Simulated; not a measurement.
# Charge state 0 of Be_Al-H in AlP (F-43m)

How does the lattice of AlP (F-43m) respond to Be_Al-H at charge 0, and which states lie at the filling edge? The model is a cell of 64 host atoms with 1 Be put on a site of the host and 1 H added.

Program: an electronic-structure code. Level of theory: plane-wave PAW DFT, PBE; relaxation and single points of a defect supercell. Results are calculated unless marked as measured.

**1. The starting structure**

The cell holds 65 atoms: 31 Al, 32 P, 1 Be and 1 H. Cell: a = 11.014 Å, b = 11.014 Å, c = 11.014 Å, α = 90.0°, β = 90.0°, γ = 90.0°. It derives from AlP (space group F-43m). Nearest the centre at fractional (0.500, 0.500, 0.500): Be57 at 0.00 Å, H65 at 0.94 Å, P46 at 2.38 Å, P8 at 2.38 Å, P53 at 2.38 Å, P31 at 2.38 Å, Al19 at 3.89 Å, Al27 at 3.89 Å.

Known beforehand: the electronic dielectric constant, 8.12, and the static one, 10.38, from a response run on this crystal (DFPT, PBE) at that run's own cell.

The cell's shortest repeat is 11.0 Å.

**2. Relaxing the atoms, PBE**

Each atom starts 0.05 Å or so off its site in a random direction: a symmetric start keeps its symmetry, and would miss off-centre moves and Jahn–Teller distortions. Forces are taken at the zone centre alone.

File q0.relax_smeared/input.yaml:

```yaml
crystal:
  lattice:
    - [11.01411828, 0.0, 0.0]
    - [0.0, 0.0, -11.01411828]
    - [0.0, 11.01411828, 0.0]
  atoms:
    - { symbol: Al, position: [0.0, 0.0, 0.0] }
    - { symbol: Al, position: [0.0, 0.25, 0.25] }
    - { symbol: Al, position: [0.25, 0.0, 0.25] }
    - { symbol: Al, position: [0.25, 0.25, 0.0] }
    - { symbol: P, position: [0.125, 0.125, 0.375] }
    - { symbol: P, position: [0.125, 0.375, 0.125] }
    - { symbol: P, position: [0.375, 0.125, 0.125] }
    - { symbol: P, position: [0.375, 0.375, 0.375] }
    - { symbol: Al, position: [0.0, 0.0, 0.5] }
    - { symbol: Al, position: [0.0, 0.25, 0.75] }
    - { symbol: Al, position: [0.25, 0.0, 0.75] }
    - { symbol: Al, position: [0.25, 0.25, 0.5] }
    - { symbol: P, position: [0.125, 0.125, 0.875] }
    - { symbol: P, position: [0.125, 0.375, 0.625] }
    - { symbol: P, position: [0.375, 0.125, 0.625] }
    - { symbol: P, position: [0.375, 0.375, 0.875] }
    - { symbol: Al, position: [0.0, 0.5, 0.0] }
    - { symbol: Al, position: [0.0, 0.75, 0.25] }
    - { symbol: Al, position: [0.25, 0.5, 0.25] }
    - { symbol: Al, position: [0.25, 0.75, 0.0] }
    - { symbol: P, position: [0.125, 0.625, 0.375] }
    - { symbol: P, position: [0.125, 0.875, 0.125] }
    - { symbol: P, position: [0.375, 0.625, 0.125] }
    - { symbol: P, position: [0.375, 0.875, 0.375] }
    - { symbol: Al, position: [0.0, 0.5, 0.5] }
    - { symbol: Al, position: [0.0, 0.75, 0.75] }
    - { symbol: Al, position: [0.25, 0.5, 0.75] }
    - { symbol: Al, position: [0.25, 0.75, 0.5] }
    - { symbol: P, position: [0.125, 0.625, 0.875] }
    - { symbol: P, position: [0.125, 0.875, 0.625] }
    - { symbol: P, position: [0.375, 0.625, 0.625] }
    - { symbol: P, position: [0.375, 0.875, 0.875] }
    - { symbol: Al, position: [0.5, 0.0, 0.0] }
    - { symbol: Al, position: [0.5, 0.25, 0.25] }
    - { symbol: Al, position: [0.75, 0.0, 0.25] }
    - { symbol: Al, position: [0.75, 0.25, 0.0] }
    - { symbol: P, position: [0.625, 0.125, 0.375] }
    - { symbol: P, position: [0.625, 0.375, 0.125] }
    - { symbol: P, position: [0.875, 0.125, 0.125] }
    - { symbol: P, position: [0.875, 0.375, 0.375] }
    - { symbol: Al, position: [0.5, 0.0, 0.5] }
    - { symbol: Al, position: [0.5, 0.25, 0.75] }
    - { symbol: Al, position: [0.75, 0.0, 0.75] }
    - { symbol: Al, position: [0.75, 0.25, 0.5] }
    - { symbol: P, position: [0.625, 0.125, 0.875] }
    - { symbol: P, position: [0.625, 0.375, 0.625] }
    - { symbol: P, position: [0.875, 0.125, 0.625] }
    - { symbol: P, position: [0.875, 0.375, 0.875] }
    - { symbol: Al, position: [0.5, 0.5, 0.0] }
    - { symbol: Al, position: [0.5, 0.75, 0.25] }
    - { symbol: Al, position: [0.75, 0.5, 0.25] }
    - { symbol: Al, position: [0.75, 0.75, 0.0] }
    - { symbol: P, position: [0.625, 0.625, 0.375] }
    - { symbol: P, position: [0.625, 0.875, 0.125] }
    - { symbol: P, position: [0.875, 0.625, 0.125] }
    - { symbol: P, position: [0.875, 0.875, 0.375] }
    - { symbol: Be, position: [0.5, 0.5, 0.5] }
    - { symbol: Al, position: [0.5, 0.75, 0.75] }
    - { symbol: Al, position: [0.75, 0.5, 0.75] }
    - { symbol: Al, position: [0.75, 0.75, 0.5] }
    - { symbol: P, position: [0.625, 0.625, 0.875] }
    - { symbol: P, position: [0.625, 0.875, 0.625] }
    - { symbol: P, position: [0.875, 0.625, 0.625] }
    - { symbol: P, position: [0.875, 0.875, 0.875] }
    - { symbol: H, position: [0.450467, 0.450467, 0.450467] }
  host:
    repeats: [2, 2, 2]
    atoms:
      - { symbol: Al, position: [0.0, 0.0, 0.0] }
      - { symbol: Al, position: [0.0, 0.5, 0.5] }
      # ... 6 more atoms of the perfect host
basis:
  ecutwfc: 420
  xc_grid: 2
hamiltonian:
  xc: pbe
kpoints:
  mp_grid: { grid: [1, 1, 1] }
scf:
  occupations: { method: fermi_dirac, width: 0.01 }
  max_iter: 100
output:
  forces: true
  charged_corrections:
    epsilon: 8.12
    static_epsilon: 10.38
    defect_position: [0.5, 0.5, 0.5]
relax:
  f_tol: 0.01
  max_steps: 80
  random_displacement: { amplitude: 0.05, seed: 8076 }
checkpoint:
  write: "../q0.relax_smeared.run"
  compress: false
  write_wavefunctions: true
  write_every: 100000
```

Run with:

```console
> dft run input.yaml --threads 4 --pin off --max-ram 9420MiB --backend cpu --events-out ev --progress --plain --runs-dir out
```

Numbers of over 12 decimals in the logs are rounded to 6 here.

The program printed:

```text
[... repeated set-up lines and file paths are left out, and long positions are rounded to six places ...]
Engine: dft, aarch64-unknown-linux-gnu
Pseudopotentials: kind: paw
Pseudopotential: Al, paw, valence charge 3, recommended cutoff 420 eV (normal), Al.paw
Pseudopotential: P, paw, valence charge 5, recommended cutoff 420 eV (normal), P.paw
Pseudopotential: Be, paw, valence charge 2, recommended cutoff 420 eV (normal), Be.paw
Pseudopotential: H, paw, valence charge 1, recommended cutoff 420 eV (normal), H.paw
Functional definition: PBE
  parameter kappa = 0.804
  parameter beta = 0.066725
  exchange = pbe_x(kappa = kappa, mu = beta*pi^2/3)
  correlation = pbe_c(beta = beta)
Crystal: 65 atoms, lattice volume = 1336.132 Å³
Basis set: ecut = 420 eV, 26001 PW (Γ), exchange–correlation on 150×150×150 points (8 copies of the dense FFT grid, shifted against one another)
Bands: 193, of which v1, the nominal top of the filled ones, is band 128 counted from 1 (127 counted from 0)
Symmetry: 1 space group operations
k-points: 1
Non-local potential: Al, projectors of the file, l = 0: 2, l = 1: 2, l = 2: 1
Non-local potential: P, projectors of the file, l = 0: 2, l = 1: 2, l = 2: 2
Non-local potential: Be, projectors of the file, l = 0: 2, l = 1: 2, l = 2: 1
Non-local potential: H, projectors of the file, l = 0: 2, l = 1: 1
PAW form: soft (Blöchl's): semilocal exchange-correlation on the pseudo side does not see the compensation charge
PAW one-centre angular grid: Al, 110 points (default); XC on 64 Gauss nodes
PAW one-centre angular grid: P, 110 points (default); XC on 64 Gauss nodes
PAW one-centre angular grid: Be, 110 points (default); XC on 64 Gauss nodes
PAW one-centre angular grid: H, 110 points (default); XC on 64 Gauss nodes
Initial density: superposition of atomic densities (neutral atoms: chi_scale 0, normalization atom), corrected by the library's trained network
Initial wavefunctions: pseudopotential atomic-orbital guess
Functional: x = pbe(κ = 0.804, μ = 0.219515), c = pbe(β = 0.066725)
SCF iter   1: F=—  HF=-40983.067318 eV  |F-HF|=—  |Δ(HF+E_count)|=         —  Δρ=4.05e-3  dr2=8.70e-1  ethr=1.77e-3  ⟨swp⟩=8.0  Hψ=1053  notcnv=0  defer=48
preconditioner: auto → Resta (q_TF=auto, 2.072 Å⁻¹)  ε∞=4.7  [insulator: Δε(μ)=1.403 eV  Ē_g=8.464 eV  σ=0.010 eV  W_gap=1.00  n_scr=202 (ndim 8)  ℏωp=16.3 eV  f_vac=0.000  D(μ)=0.00/eV (n_scr^D=0)  ε∞_Penn≈4.7]
SCF iter   2: F=—  HF=-40982.864118 eV  |F-HF|=—  |Δ(HF+E_count)|=   2.03e-1  Δρ=2.13e-3  dr2=1.43e-1  ethr=3.40e-4  ⟨swp⟩=3.0  Hψ=358  notcnv=0  defer=61
SCF iter   3: F=—  HF=-40982.819993 eV  |F-HF|=—  |Δ(HF+E_count)|=   4.41e-2  Δρ=6.67e-4  dr2=8.89e-3  ethr=5.59e-5  ⟨swp⟩=4.0  Hψ=272  notcnv=0  defer=61
SCF iter   4: F=—  HF=-40982.818275 eV  |F-HF|=—  |Δ(HF+E_count)|=   1.72e-3  Δρ=1.35e-4  dr2=4.42e-4  ethr=3.47e-6  ⟨swp⟩=3.0  Hψ=358  notcnv=0  defer=61
SCF iter   5: F=—  HF=-40982.817762 eV  |F-HF|=—  |Δ(HF+E_count)|=   5.13e-4  Δρ=4.90e-5  dr2=4.70e-5  ethr=1.72e-7  ⟨swp⟩=2.0  Hψ=260  notcnv=0  defer=61
SCF iter   6: F=—  HF=-40982.817774 eV  |F-HF|=—  |Δ(HF+E_count)|=   1.24e-5  Δρ=1.02e-5  dr2=2.62e-6  ethr=1.84e-8  ⟨swp⟩=2.0  Hψ=260  notcnv=0  defer=61
SCF iter   7: F=-40982.817776 eV  HF=-40982.817776 eV  |F-HF|=2.64e-8  |Δ(HF+E_count)|=   1.49e-6  Δρ=3.28e-6  dr2=2.94e-7  ethr=9.77e-10  ⟨swp⟩=5.0  Hψ=581  notcnv=0
SCF 1 converged in 7 iterations: F = -40982.817776 eV  dr2 = 2.94e-7
  greatest PAW one-centre occupation: 0.785 electrons in one spin orbital (limit 2), on the P atom at site 7 (counted from 0), in its partial waves of l = 0
relax step   1: F+E_penalty+E_count = -40982.81777569 eV  Δ(F+E_penalty+E_count) = +0.000e0 eV  max|allowed force component| = 1.321e1 eV/Å  Δτ_max = 0.0000 Å  (7 SCF iters, dr2 threshold 2.50e-6 eV, accepted)
[... the SCF cycles and remarks between the steps are left out from here to the last step ...]
relax step   2: F+E_penalty+E_count = -40987.33079232 eV  Δ(F+E_penalty+E_count) = -4.513e0 eV  max|allowed force component| = 4.335e0 eV/Å  Δτ_max = 0.1947 Å  (6 SCF iters, dr2 threshold 1.00e-4 eV, accepted)
relax step   3: F+E_penalty+E_count = -40988.36797279 eV  Δ(F+E_penalty+E_count) = -1.037e0 eV  max|allowed force component| = 1.868e0 eV/Å  Δτ_max = 0.1141 Å  (4 SCF iters, dr2 threshold 1.00e-4 eV, accepted)
relax step   4: F+E_penalty+E_count = -40988.87557594 eV  Δ(F+E_penalty+E_count) = -5.076e-1 eV  max|allowed force component| = 5.735e-1 eV/Å  Δτ_max = 0.1978 Å  (4 SCF iters, dr2 threshold 1.00e-4 eV, accepted)
relax step   5: F+E_penalty+E_count = -40988.95107291 eV  Δ(F+E_penalty+E_count) = -7.550e-2 eV  max|allowed force component| = 2.263e-1 eV/Å  Δτ_max = 0.1153 Å  (4 SCF iters, dr2 threshold 3.10e-5 eV, accepted)
relax step   6: F+E_penalty+E_count = -40988.97876734 eV  Δ(F+E_penalty+E_count) = -2.769e-2 eV  max|allowed force component| = 7.604e-2 eV/Å  Δτ_max = 0.1096 Å  (5 SCF iters, dr2 threshold 4.83e-6 eV, accepted)
relax step   7: F+E_penalty+E_count = -40988.98000342 eV  Δ(F+E_penalty+E_count) = -1.236e-3 eV  max|allowed force component| = 4.703e-2 eV/Å  Δτ_max = 0.0504 Å  (5 SCF iters, dr2 threshold 6.53e-7 eV, accepted)
relax step   8: F+E_penalty+E_count = -40988.98128994 eV  Δ(F+E_penalty+E_count) = -1.287e-3 eV  max|allowed force component| = 2.863e-3 eV/Å  Δτ_max = 0.0176 Å  (5 SCF iters, dr2 threshold 2.50e-7 eV, accepted)
iter 1 solved again at ethr=3.66e-11 eV; its pass at ethr=3.10e-3 eV (dr2=9.38e-8 eV) is discarded
SCF iter   1: F=—  HF=-40988.981032 eV  |F-HF|=—  |Δ(HF+E_count)|=         —  Δρ=2.30e-6  dr2=1.04e-7  ethr=3.66e-11  ⟨swp⟩=3.0  Hψ=707  notcnv=0  defer=61
SCF iter   2: F=—  HF=-40988.981290 eV  |F-HF|=—  |Δ(HF+E_count)|=   2.58e-4  Δρ=1.27e-6  dr2=3.58e-8  ethr=3.66e-11  ⟨swp⟩=3.0  Hψ=747  notcnv=0
SCF iter   3: F=-40988.981290 eV  HF=-40988.981290 eV  |F-HF|=5.95e-9  |Δ(HF+E_count)|=   1.12e-8  Δρ=7.71e-7  dr2=1.40e-8  ethr=1.40e-11  ⟨swp⟩=2.0  Hψ=458  notcnv=0
SCF 9 converged in 3 iterations: F = -40988.981290 eV  dr2 = 1.40e-8
relax step   9: F+E_penalty+E_count = -40988.98128996 eV  Δ(F+E_penalty+E_count) = -1.450e-8 eV  max|allowed force component| = 2.859e-3 eV/Å  Δτ_max = 0.0000 Å  (3 SCF iters, accepted)
NSCF: frozen V_eff on 1 k-points
the band table was solved once a step of the walk had ended and its energy, with any forces and stress, was formed, with the checks that follow a solve (1187 applications of the Hamiltonian). They found nothing against the state; [...]
SCF converged after 3 iterations
Free energy (F): -40988.981290 eV
Harris-Foulkes:  -40988.981290 eV  (|F-HF|=5.95e-9)
Internal energy: -40988.981290 eV  (E = F + TS)
E sigma→0 (E₀):  -40988.981290 eV
Fermi energy:    5.531758 eV
--- Per-component energies (eV) ---
  E_band       = 102.029943
  E_kinetic    = 3001.944767
  E_local      = -2739.411109  (includes V_loc(G=0)·N_el)
  E_nonlocal   = 1415.861868
  E_hartree    = 829.975110
  E_xc         = -3231.515013
  E_vxc        = -2876.521965  (∫ρ·V_xc dr)
  E_paw        = -32771.324125  (= ΣΔE_a)
  E_vpaw       = -359.792510  (= ΣTr[D̂ρ^β])
  E_aug_tail   = -0.001214  (compensation charges beyond the density's cutoff)
  E_ewald      = -7494.511573
  E_smearing   = -0.000000  (= −TS)
  E_closure    = 0.000000  (closes the sum)
  Σ components = -40988.981290   (vs F -40988.981290, Δ=0.00e0)
--- Forces (eV/Å), atoms counted from 1 ---
  atom   1  Al     0.00035997    -0.00000309     0.00025223
  atom   2  Al    -0.00050933     0.00030125     0.00013136
  [... 5 atoms left out ...]
  atom   8  P     -0.00038105    -0.00083919     0.00029789
  [... 10 atoms left out ...]
  atom  19  Al     0.00119316     0.00123579    -0.00188585
  [... 7 atoms left out ...]
  atom  27  Al    -0.00030871    -0.00058986    -0.00024820
  [... 3 atoms left out ...]
  atom  31  P     -0.00285897     0.00176921    -0.00125841
  [... 10 atoms left out ...]
  atom  42  Al    -0.00017274    -0.00075085     0.00040104
  [... 1 atom left out ...]
  atom  44  Al    -0.00105396    -0.00024982     0.00017705
  [... 1 atom left out ...]
  atom  46  P      0.00166629     0.00169847     0.00271010
  [... 6 atoms left out ...]
  atom  53  P      0.00170007    -0.00273441    -0.00107961
  [... 3 atoms left out ...]
  atom  57  Be    -0.00217004    -0.00156197     0.00154880
  [... 7 atoms left out ...]
  atom  65  H      0.00197162     0.00117482    -0.00035626
  max |Σ_I F_I| component: 3.02e-6 eV/Å
--- Band table (eV) ---
  k-point 0: bands = ["-6.6124", "-6.0557", "-5.7190", "-5.7189", [... 185 left out ...] "10.7253", "10.7254", "10.7479", "10.7794"]
--- Relaxed structure (9 steps of the walk, 9 accepted, 0 SCFs on fresh bases) ---
  F+E_penalty+E_count = -40988.98128996 eV   max|allowed force component| = 2.859e-3 eV/Å
  atoms:
    - { symbol: Al, position: [-8.427473281593985e-5, -4.863058366605753e-6, -0.000457] }
    - { symbol: Al, position: [-0.001597, 0.249811, 0.249360] }
    [... 5 atoms left out ...]
    - { symbol: P, position: [0.357793, 0.357957, 0.357481] }
    [... 10 atoms left out ...]
    - { symbol: Al, position: [0.243606, 0.502984, 0.243243] }
    [... 7 atoms left out ...]
    - { symbol: Al, position: [0.255028, 0.501520, 0.748221] }
    [... 3 atoms left out ...]
    - { symbol: P, position: [0.383234, 0.621092, 0.620633] }
    [... 10 atoms left out ...]
    - { symbol: Al, position: [0.501442, 0.255074, 0.748218] }
    [... 1 atom left out ...]
    - { symbol: Al, position: [0.748626, 0.255071, 0.501075] }
    [... 1 atom left out ...]
    - { symbol: P, position: [0.621014, 0.383266, 0.620623] }
    [... 6 atoms left out ...]
    - { symbol: P, position: [0.621016, 0.621087, 0.382825] }
    [... 3 atoms left out ...]
    - { symbol: Be, position: [0.531085, 0.531121, 0.530674] }
    [... 7 atoms left out ...]
    - { symbol: H, position: [0.432281, 0.432879, 0.432230] }
```

The job ended after 37 s (4 threads of Arm Neoverse V2, shared host; peak memory 1.1 GiB; 2.3 min of CPU time).

Relaxation path:

```
step  energy less that of the first step (eV)  largest force component (eV/Å)
   1                                   0.0000                         13.2120
   2                                  -4.5130                          4.3347
   3                                  -5.5502                          1.8676
   4                                  -6.0578                          0.5735
   5                                  -6.1333                          0.2263
   6                                  -6.1610                          0.0760
   7                                  -6.1622                          0.0470
   8                                  -6.1635                          0.0029
   9                                  -6.1635                          0.0029
```

The atoms that moved most (Å, from the sites as typed, ahead of the random displacement, the mean shift of all atoms taken out):

```
atom      dx      dy      dz  length
Be57   0.343   0.342  -0.342   0.593
 H65  -0.200  -0.197   0.194   0.341
  P8  -0.189  -0.189   0.188   0.327
 P31   0.091  -0.044   0.044   0.110
 P53  -0.044   0.091   0.044   0.110
 P46  -0.044  -0.044  -0.090   0.110
Al19  -0.070  -0.070  -0.032   0.104
Al12  -0.070   0.032   0.070   0.104
```

The largest force component ends at 0.0029 eV/Å, within the tolerance of 0.01 eV/Å. The energy fell by 6.16 eV, counted from the randomly displaced start.

Neighbours of the ideal centre at the end:

```
atom  distance (Å)
Be57         0.591
 H65         1.288
 P46         2.279
 P31         2.280
 P53         2.285
  P8         2.714
Al42         3.841
Al27         3.841
Al44         3.844
Al28         3.845
Al51         3.847
Al50         3.848
Al59         3.884
Al58         3.885
Al60         3.888
```

Neighbours of the added atoms: H65: P8 1.43, Be57 1.88, P31 2.98 Å.

[end of part 1 of 2]

[Logs are printed without paths, hosts, clocks, repeated set-up lines and the standing remarks that a program may print on its own settings, such as how far it seeks lower states.]

[Hosts, paths, dates, database ids (printed as entryN), source tags and the programs' standing remarks are cut or masked in the printed files.]

[A defect's name tells the site on which it was built; relaxed atoms can leave that site.]

[For some hosts the program warned that the k-mesh of the response run may be too coarse for force constants and the static dielectric constant; such warnings are not shown here.]
